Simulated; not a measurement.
## N_C in C (Fd-3m), charge +1

Wanted: the geometry of N_C at charge +1 in C (Fd-3m), and the states that it brings. We take a cell of 432 host atoms with 1 C taken out and 1 N put in.

Calculated with an electronic-structure code; plane-wave PAW DFT, PBEsol; relaxation and single points of a defect supercell at fixed charge in a uniform background.

### 1. Starting point

The cell holds 432 atoms: 431 C and 1 N. Its edges and angles: a = 15.077 Å, b = 15.077 Å, c = 15.077 Å, α = 60.0°, β = 60.0°, γ = 60.0°. It derives from C (space group Fd-3m). Nearest the centre at fractional (0.500, 0.500, 0.500): N259 at 0.00 Å, C258 at 1.54 Å, C248 at 1.54 Å, C188 at 1.54 Å, C260 at 1.54 Å, C329 at 2.51 Å, C319 at 2.51 Å, C331 at 2.51 Å. The cell carries charge +1.

Known beforehand: the electronic dielectric constant, 5.87, and the static one, 5.87, computed on the host (DFPT, PBEsol).

The cell's shortest repeat is 15.1 Å.

### 2. Relaxation, PBEsol

Each atom starts 0.04 Å or so off its site in a random direction: a symmetric start keeps its symmetry, and would miss off-centre moves and Jahn–Teller distortions. Forces are taken at the zone centre alone. The cell holds 1 electron fewer than the neutral one, with a uniform background that keeps it neutral on the whole.

qp1.relax/input.yaml

```yaml
crystal:
  lattice:
    - [0.0, 1.77688097, 1.77688097]
    - [1.77688097, 0.0, 1.77688097]
    - [1.77688097, 1.77688097, 0.0]
  atoms:
    - { symbol: C, position: [0.0, 0.0, 0.0] }
    - { symbol: C, position: [0.25, 0.25, 0.25] }
  supercell: [6, 6, 6]
  defects: [{ substitution: { at: 258, symbol: "N" } }]
total_charge: 1
basis:
  ecutwfc: 420
  xc_grid: 2
hamiltonian:
  xc: pbesol
  pseudopotentials: { kind: paw, paw: { folder: soft_1 }, xc_functional: pbe }
kpoints:
  mp_grid: { grid: [1, 1, 1] }
scf:
  occupations: { method: fixed }
  max_iter: 60
output:
  forces: true
  charged_corrections:
    epsilon: 5.87
    static_epsilon: 5.87
    defect_position: [0.5, 0.5, 0.5]
relax:
  f_tol: 0.02
  max_steps: 60
  random_displacement: { amplitude: 0.04, seed: 7889 }
checkpoint:
  write: "../qp1.relax.run"
  compress: false
  write_wavefunctions: true
  write_every: 100000
```

Run with:

```
dft run input.yaml --threads 32 --pin off --max-ram 84787MiB --backend cuda --events-out ev --progress --plain --runs-dir out --max-vram 78GiB
```

Numbers of over 12 decimals in the logs are rounded to 6 here.

Log:

```text
[... repeated set-up lines and file paths are left out, and long positions are rounded to six places ...]
Engine: dft, aarch64-unknown-linux-gnu
Pseudopotentials: kind: paw
Pseudopotential: C, paw, valence charge 4, recommended cutoff 420 eV (normal), soft_1/C.paw
Pseudopotential: N, paw, valence charge 5, recommended cutoff 420 eV (normal), soft_1/N.paw
Functional definition: PBEsol
  exchange = pbesol_x
  correlation = pbesol_c
[...]
Crystal: 432 atoms, lattice volume = 2423.588 Å³
Basis set: ecut = 420 eV, 47447 PW (Γ), exchange–correlation on 216×216×216 points (8 copies of the dense FFT grid, shifted against one another)
Bands: 1296, of which v1, the nominal top of the filled ones, is band 864 counted from 1 (863 counted from 0)
Symmetry: 1 space group operations
k-points: 1
Non-local potential: C, projectors of the file, l = 0: 2, l = 1: 2, l = 2: 1
Non-local potential: N, projectors of the file, l = 0: 2, l = 1: 2, l = 2: 1
PAW form: soft (Blöchl's): semilocal exchange-correlation on the pseudo side does not see the compensation charge
PAW frozen core: C, regenerated for the run's functional, and the local potential with it (the file was generated under x = pbe(κ = 0.804, μ = 0.219515), c = pbe(β = 0.066725))
PAW frozen core: N, regenerated for the run's functional, and the local potential with it (the file was generated under x = pbe(κ = 0.804, μ = 0.219515), c = pbe(β = 0.066725))
PAW one-centre angular grid: C, 110 points (default); XC on 64 Gauss nodes
PAW one-centre angular grid: N, 110 points (default); XC on 64 Gauss nodes
Initial density: superposition of atomic densities (chi_scale 0.1, normalization cell, long waves kept (reshape's long-wave potential 0.17 eV rms))
Initial wavefunctions: pseudopotential atomic-orbital guess
[...]
Functional: x = pbesol(κ = 0.804, μ = 0.123457), c = pbesol(β = 0.046)
SCF iter   1: F=—  HF=-106819.116470 eV  |Δ(HF+E_count)|=         —  Δρ=1.40e-1  dr2=3.42e2  Hψ=4342
preconditioner: auto → Resta (q_TF=auto, 2.579 Å⁻¹)  ε∞=4.3  [insulator: Δε(μ)=4.460 eV  Ē_g=17.299 eV  n_scr=724 (ndim 8)  ℏωp=31.4 eV  f_vac=0.000  ε∞_Penn≈4.3]
SCF iter   2: F=—  HF=-106726.604282 eV  |Δ(HF+E_count)|=    9.25e1  Δρ=7.58e-2  dr2=1.01e2  Hψ=2175
[...]
SCF iter   8: F=-106688.106050 eV  HF=-106688.106050 eV  |Δ(HF+E_count)|=   8.30e-6  Δρ=6.32e-6  dr2=6.88e-7  Hψ=3028
SCF 1 converged in 8 iterations: F = -106688.106050 eV  dr2 = 6.88e-7
  greatest PAW one-centre occupation: 0.781 electrons in one spin orbital (limit 2), on the N atom at site 258 (counted from 0), in its partial waves of l = 0
relax step   1: F+E_penalty+E_count = -106688.10605000 eV  Δ(F+E_penalty+E_count) = +0.000e0 eV  max|allowed force component| = 3.126e0 eV/Å  Δτ_max = 0.0000 Å  (8 SCF iters, dr2 threshold 1.00e-5 eV, accepted)
[... the SCF cycles and remarks between the steps are left out from here to the last step ...]
relax step   2: F+E_penalty+E_count = -106700.69603157 eV  Δ(F+E_penalty+E_count) = -1.259e1 eV  max|allowed force component| = 1.567e0 eV/Å  Δτ_max = 0.0540 Å  (5 SCF iters, dr2 threshold 1.00e-4 eV, accepted)
relax step   3: F+E_penalty+E_count = -106703.56565098 eV  Δ(F+E_penalty+E_count) = -2.870e0 eV  max|allowed force component| = 3.392e-2 eV/Å  Δτ_max = 0.0352 Å  (5 SCF iters, dr2 threshold 1.00e-4 eV, accepted)
relax step   4: F+E_penalty+E_count = -106703.56565455 eV  Δ(F+E_penalty+E_count) = -3.568e-6 eV  max|allowed force component| = 3.402e-2 eV/Å  Δτ_max = 0.0000 Å  (4 SCF iters, accepted)
[...]
SCF iter   1: F=—  HF=-106703.564709 eV  |Δ(HF+E_count)|=         —  Δρ=2.02e-4  dr2=5.72e-4  Hψ=2383
[...]
SCF iter   2: F=—  HF=-106703.564578 eV  |Δ(HF+E_count)|=   1.31e-4  Δρ=1.01e-4  dr2=1.23e-4  Hψ=1956
SCF iter   3: F=—  HF=-106703.567036 eV  |Δ(HF+E_count)|=   2.46e-3  Δρ=1.21e-5  dr2=1.83e-6  Hψ=1668
SCF iter   4: F=-106703.567064 eV  HF=-106703.567064 eV  |Δ(HF+E_count)|=   2.87e-5  Δρ=2.51e-6  dr2=9.33e-8  Hψ=3899
SCF 5 converged in 4 iterations: F = -106703.567064 eV  dr2 = 9.33e-8
relax step   5: F+E_penalty+E_count = -106703.56706435 eV  Δ(F+E_penalty+E_count) = -1.410e-3 eV  max|allowed force component| = 3.363e-3 eV/Å  Δτ_max = 0.0015 Å  (4 SCF iters, accepted)
[...]
NSCF: frozen V_eff on 1 k-points
the band table was solved once a step of the walk had ended and its energy, with any forces and stress, was formed, with the checks that follow a solve (6746 applications of the Hamiltonian). They found nothing against the state; [...]
SCF converged after 4 iterations
Free energy (F): -106703.567064 eV
Harris-Foulkes:  -106703.567064 eV  (|F-HF|=1.49e-8)
Internal energy: -106703.567064 eV  (E = F + TS)
E sigma→0 (E₀):  -106703.567064 eV
Fermi energy:    13.528821 eV
--- Per-component energies (eV) ---
  E_band       = 7669.473951
  E_kinetic    = 38890.240179
  E_local      = -23592.227726  (includes V_loc(G=0)·N_el)
  E_nonlocal   = 9938.674868
  E_hartree    = 5611.764236
  E_xc         = -20505.084601
  E_vxc        = -25405.444379  (∫ρ·V_xc dr)
  E_paw        = -41531.843251  (= ΣΔE_a)
  E_vpaw       = -3385.306898  (= ΣTr[D̂ρ^β])
  E_aug_tail   = 0.009646  (compensation charges beyond the density's cutoff)
  E_ewald      = -75524.222823
  E_core_change = 9.122409  (= ΣΔE_core)
  E_smearing   = -0.000000  (= −TS)
  E_closure    = 0.000000  (closes the sum)
  E_deformation_potential = 21.803008  (in the stress; not in F)
  Σ components = -106703.567064   (vs F -106703.567064, Δ=0.00e0)
--- Forces (eV/Å), atoms counted from 1 ---
  atom   1  C     -0.00003766    -0.00018170     0.00025885
  atom   2  C      0.00012350     0.00041091     0.00015124
  [... 4 atoms left out ...]
  [... 426 more lines of this table ...]
  max |Σ_I F_I| component: 2.79e-5 eV/Å
--- Charged-cell corrections in eV (Makov–Payne, q = +1.000 e, ε = 5.870) ---
  F (periodic)     = -106703.567064  (uncorrected; the corrections below are reported, never added to it)
  E_corr1          = +0.263737  (monopole, q²α_M/2εL)
  F Makov-Payne    = -106703.303328  (F + E_corr1; no measured alignment; for a localised charge, not one spread in a band: unchecked)
  no potential alignment in this run, which stands beside a crystal: run the host's input off dft write-host-input, and read the two finished runs by dft place-levels (neither reads a slab, a wire or a sheet, whose cell leaves a vacuum)
--- Band table (eV) ---
  k-point 0: bands = ["-8.9496", "-8.0303", "-7.4220", "-7.4220", "-7.4219", "-7.3435", "-7.3435", "-7.3435", "-7.3187", "-7.1622", [... rest cut ...]
--- Relaxed structure (5 steps of the walk, 5 accepted, 0 SCFs on fresh bases) ---
  F+E_penalty+E_count = -106703.56706435 eV   max|allowed force component| = 3.363e-3 eV/Å
  atoms:
    - { symbol: C, position: [-7.396360512156131e-5, 5.760000491905536e-5, -5.8987749694877504e-5] }
    - { symbol: C, position: [0.041589, 0.041721, 0.041603] }
    [... 4 atoms left out ...]
  [... 426 more lines of this table ...]
```

Wall time 15 s (1 × NVIDIA GB200 with 32 threads of Arm Neoverse V2, shared host); peak memory 2.9 GiB; 45 s of CPU time.

Step by step:

```csv
step,energy less that of the first step (eV),largest force component (eV/Å)
1,0.0000,3.1257
2,-12.5900,1.5671
3,-15.4596,0.0339
4,-15.4596,0.0340
5,-15.4610,0.0034
```

The atoms that moved most (Å, from the sites as typed, ahead of the random displacement):

```
atom      dx      dy      dz  length
C258  -0.007  -0.007   0.007   0.012
C248  -0.007   0.007  -0.007   0.012
C188   0.007  -0.007  -0.007   0.012
C260   0.007   0.007   0.007   0.012
C269   0.007   0.002  -0.002   0.007
C187  -0.007   0.002   0.002   0.007
C257   0.002   0.002  -0.007   0.007
C271  -0.002  -0.007  -0.002   0.007
```

The largest force component ends at 0.0034 eV/Å, within the tolerance of 0.02 eV/Å. The energy fell by 15.46 eV, counted from the randomly displaced start.

Neighbours of N259 at the end:

```
atom  distance (Å)
C248         1.551
C188         1.551
C258         1.551
C260         1.551
C331         2.510
C257         2.511
C261         2.511
C269         2.511
C271         2.511
C247         2.511
C249         2.511
C189         2.511
C199         2.511
C319         2.511
C329         2.511
C187         2.511
```

### 3. Single point

qp1.gamma/input.yaml

```yaml
crystal:
  checkpoint: "../qp1.relax.run"
  host: checkpoint
total_charge: 1
basis:
  ecutwfc: 420
  xc_grid: 2
hamiltonian:
  xc: pbesol
  pseudopotentials: { kind: paw, paw: { folder: soft_1 }, xc_functional: pbe }
kpoints:
  mp_grid: { grid: [1, 1, 1] }
scf:
  occupations: { method: fixed }
  max_iter: 60
output:
  forces: true
  charged_corrections:
    epsilon: 5.87
    static_epsilon: 5.87
    defect_position: [0.5, 0.5, 0.5]
  eigenvalues: true
checkpoint:
  read: "../qp1.relax.run"
  write: "../qp1.gamma.run"
  compress: false
  write_wavefunctions: false
  write_every: 100000
```

Log:

```text
[...]
Warning: the atoms were moved onto the symmetric positions of the space group found under crystal.symmetry.tolerance 1.0e-5 (fractional; [...]
Warning: checkpoint.read: the run can stay near the saved state's solution: 345 site(s) moved relative to the saved geometry (max |Δs| = 4.982e-6 fractional); [...]
crystal.checkpoint: the structure is that of <dir>, a `relax` run, at its step 5: its result, under pbesol at a charge of 1 e; 432 atoms read, 0 with a starting moment; crystal.structure_sha256 for this input is
[...]
device memory: the entry about to start is reckoned to put 10.3 GiB on a device that reports 169.8 GiB free (of which the cap on the GPU budget leaves the run 78.0 GiB)
GPU FFT provider: cuFFT
GPU libraries: cuBLAS 13.8.1, cuFFT 12.4.0, cuSOLVER 12.3.2
GPU matrix products: emulated (plane waves: as basis.precision tells), large ones in fixed point in workspaces of 1.00 GiB
Crystal: 432 atoms, lattice volume = 2423.588 Å³
Basis set: ecut = 420 eV, 47447 PW (Γ), exchange–correlation on 216×216×216 points (8 copies of the dense FFT grid, shifted against one another)
Bands: 1296, of which v1, the nominal top of the filled ones, is band 864 counted from 1 (863 counted from 0)
Symmetry: 24 space group operations
[...]
k-points: 1
[...]
GPU buffer pool allocated for 1259712 grid points (all kernels)
GPU transforms: local potential and band sums: pruned to the plane-wave sphere, on 108×108×108
[...]
iter 1 solved again at ethr=2.50e-8 eV; its pass at ethr=3.10e-3 eV (dr2=4.33e-4 eV) is discarded
SCF iter   1: F=—  HF=-106703.564499 eV  |Δ(HF+E_count)|=         —  Δρ=1.13e-6  dr2=3.02e-8  Hψ=7844
eigensolver tolerance schedule: the retry pair's looser diagonalisation over-reported the residual by 14345.08 of it (diagonalisation noise at 0.13 of the residual, at the tolerance the schedule requests for it); [...]
[...]
SCF iter   2: F=—  HF=-106703.567067 eV  |Δ(HF+E_count)|=   2.57e-3  Δρ=6.73e-7  dr2=8.96e-9  Hψ=9494
SCF iter   3: F=-106703.567067 eV  HF=-106703.567067 eV  |Δ(HF+E_count)|=  2.62e-10  Δρ=1.60e-7  dr2=6.63e-10  Hψ=2392
automatic band count: iteration 3 solves 1001 bands in place of 1296: the levels show a gap, and the empty bands left out lie too high to hold charge; the band table lists the bands solved (type scf.n_extra_bands for more)
SCF 1 converged in 3 iterations: F = -106703.567067 eV  dr2 = 6.63e-10
[...]
SCF converged after 3 iterations
Free energy (F): -106703.567067 eV
[...]
Internal energy: -106703.567067 eV  (E = F + TS)
E sigma→0 (E₀):  -106703.567067 eV
Fermi energy:    13.528818 eV
[...]
--- Forces (eV/Å), atoms counted from 1 ---
  atom   1  C      0.00000000     0.00000000    -0.00000000
  atom   2  C      0.00007300     0.00007300     0.00007300
  [... 4 atoms left out ...]
  [... 426 more lines of this table ...]
  max |Σ_I F_I| component: 4.88e-18 eV/Å
--- Charged-cell corrections in eV (Makov–Payne, q = +1.000 e, ε = 5.870) ---
[...]
E_corr1          = +0.263737  (monopole, q²α_M/2εL)
[...]
--- Band table (eV) ---
[...]
```

Wall time 3.8 s (1 × NVIDIA GB200 with 32 threads); peak memory 1.4 GiB; 6.5 s of CPU time.

### 4. Single point

The energy is taken again at one point at (¼, ¼, ¼), on the same structure. This run also reports how far each state near the gap is spread.

The sampling is now one point at (¼, ¼, ¼).

qp1.quarter/input.yaml, as its differences from qp1.gamma/input.yaml of step 3:

```diff
@@ -11,3 +11,3 @@
 kpoints:
-  mp_grid: { grid: [1, 1, 1] }
+  mp_grid: { grid: [1, 1, 1], shift: [0.25, 0.25, 0.25] }
 scf:
@@ -22,5 +22,6 @@
   eigenvalues: true
+  eigenstates: { localisation: true }
 checkpoint:
   read: "../qp1.relax.run"
-  write: "../qp1.gamma.run"
+  write: "../qp1.quarter.run"
   compress: false
```

Log:

```text
[...]
GPU FFT provider: cuFFT
GPU libraries: cuBLAS 13.8.1, cuFFT 12.4.0, cuSOLVER 12.3.2
[...]
Crystal: 432 atoms, lattice volume = 2423.588 Å³
Basis set: ecut = 420 eV, 47447 PW (Γ), exchange–correlation on 216×216×216 points (8 copies of the dense FFT grid, shifted against one another)
Bands: 1296, of which v1, the nominal top of the filled ones, is band 864 counted from 1 (863 counted from 0)
Symmetry: 6 space group operations
k-points: 1
[...]
GPU buffer pool allocated for 1259712 grid points (all kernels)
[...]
SCF iter   5: F=-106704.624292 eV  HF=-106704.624292 eV  |Δ(HF+E_count)|=   1.43e-7  Δρ=1.32e-6  dr2=3.82e-8  Hψ=9210
SCF 1 converged in 5 iterations: F = -106704.624292 eV  dr2 = 3.82e-8
[...]
SCF converged after 5 iterations
Free energy (F): -106704.624292 eV
[...]
Internal energy: -106704.624292 eV  (E = F + TS)
E sigma→0 (E₀):  -106704.624292 eV
Fermi energy:    13.439783 eV
[...]
--- Forces (eV/Å), atoms counted from 1 ---
  atom   1  C     -0.00391918    -0.00391918    -0.00391918
  atom   2  C      0.00398067     0.00398067     0.00398067
  [... 4 atoms left out ...]
  [... 426 more lines of this table ...]
  max |Σ_I F_I| component: 4.26e-6 eV/Å
--- Charged-cell corrections in eV (Makov–Payne, q = +1.000 e, ε = 5.870) ---
[...]
E_corr1          = +0.263737  (monopole, q²α_M/2εL)
[...]
--- Band table (eV) ---
[...]
```

Wall time 9 s (1 × NVIDIA GB200 with 32 threads); peak memory 2.5 GiB.

Under PBEsol at one point at (¼, ¼, ¼) the largest force component on this structure is 0.01 eV/Å.

From eigenstates.tsv, first k-point; energies on the run's zero. The participation number counts the atoms that a state is spread over, of 432; bands count from 0.

| spin | band | energy (eV) | occupation | participation | largest share on | share |
| --- | --- | --- | --- | --- | --- | --- |
| both | 858 | 12.768 | 2.00 | 327.7 | C217 | 0.00 |
| both | 859 | 12.864 | 2.00 | 413.1 | C421 | 0.00 |
| both | 860 | 12.864 | 2.00 | 413.1 | C371 | 0.00 |
| both | 861 | 13.184 | 2.00 | 409.1 | C2 | 0.00 |
| both | 862 | 13.440 | 2.00 | 418.4 | C1 | 0.00 |
| both | 863 | 13.440 | 2.00 | 418.4 | C1 | 0.00 |
| both | 864 | 17.158 | 0.00 | 34.2 | N259 | 0.10 |
| both | 865 | 17.640 | 0.00 | 253.8 | N259 | 0.03 |
| both | 866 | 17.640 | 0.00 | 253.8 | N259 | 0.03 |
| both | 867 | 17.654 | 0.00 | 200.3 | C260 | 0.03 |
| both | 868 | 17.741 | 0.00 | 358.3 | C248 | 0.01 |

Under PBEsol at one point at (¼, ¼, ¼), the highest filled state is spread over 418 of 432 atoms, and the lowest empty one, 3.72 eV above it, is spread over 34 of 432 atoms.

From the caveats of place-levels on the PBEsol run of this state at one point at (¼, ¼, ¼), each cut to its opening words:

- charge +1: how wide its charge is, is not read beside other atoms or cores, and a band state would take no correction

### 5. Summary of results

| Quantity | Value |
| --- | --- |
| charge | +1 |
| total moment | none, the run has no spin polarisation |
| energy gained in the first finished relaxation of this state as set up | 15.46 eV, from the randomly displaced start |
| largest displacement from the ideal sites | 0.01 Å |
| neighbours of N259 | C 1.55, C 1.55, C 1.55, C 1.55, C 2.51, C 2.51, C 2.51, C 2.51, C 2.51, C 2.51, C 2.51, C 2.51, C 2.51, C 2.51 Å |
| correction by place-levels, image charge and alignment (PBEsol) | 0.26 eV |
| move of N259 off its site | 0.00 Å |
| highest filled state at the first k-point | spread over 418 of 432 atoms |
| lowest empty state at the first k-point | 3.72 eV above it, spread over 34 of 432 atoms |

**Reading.** At charge +1 the cell relaxes by 15.46 eV from its start (a figure that depends in part on that start) in its first finished relaxation; after the last one (PBEsol) atoms stand up to 0.01 Å from the ideal sites; at the first k-point the highest filled state is spread over 418 of 432 atoms and the lowest empty one lies 3.72 eV above it. place-levels (PBEsol) holds charge +1 at 0 μB, and puts (+1/0) at 2.79 eV above the valence top, with a gap of 4.03 eV. The energy fell by 15.461 eV from the randomly displaced start; against the sites as typed, C258 ends farthest off, by 0.01 Å. Limits: one k-point off the zone centre stands for the whole zone; PBEsol makes the gap too small and tends to spread out bound carriers.

[Logs are printed without paths, hosts, clocks, repeated set-up lines and the standing remarks that a program may print on its own settings, such as how far it seeks lower states.]

[Hosts, paths, dates, database ids (printed as entryN), source tags and the programs' standing remarks are cut or masked in the printed files.]

[A defect's name tells the site on which it was built; relaxed atoms can leave that site.]

[For some hosts the program warned that the k-mesh of the response run may be too coarse for force constants and the static dielectric constant; such warnings are not shown here.]
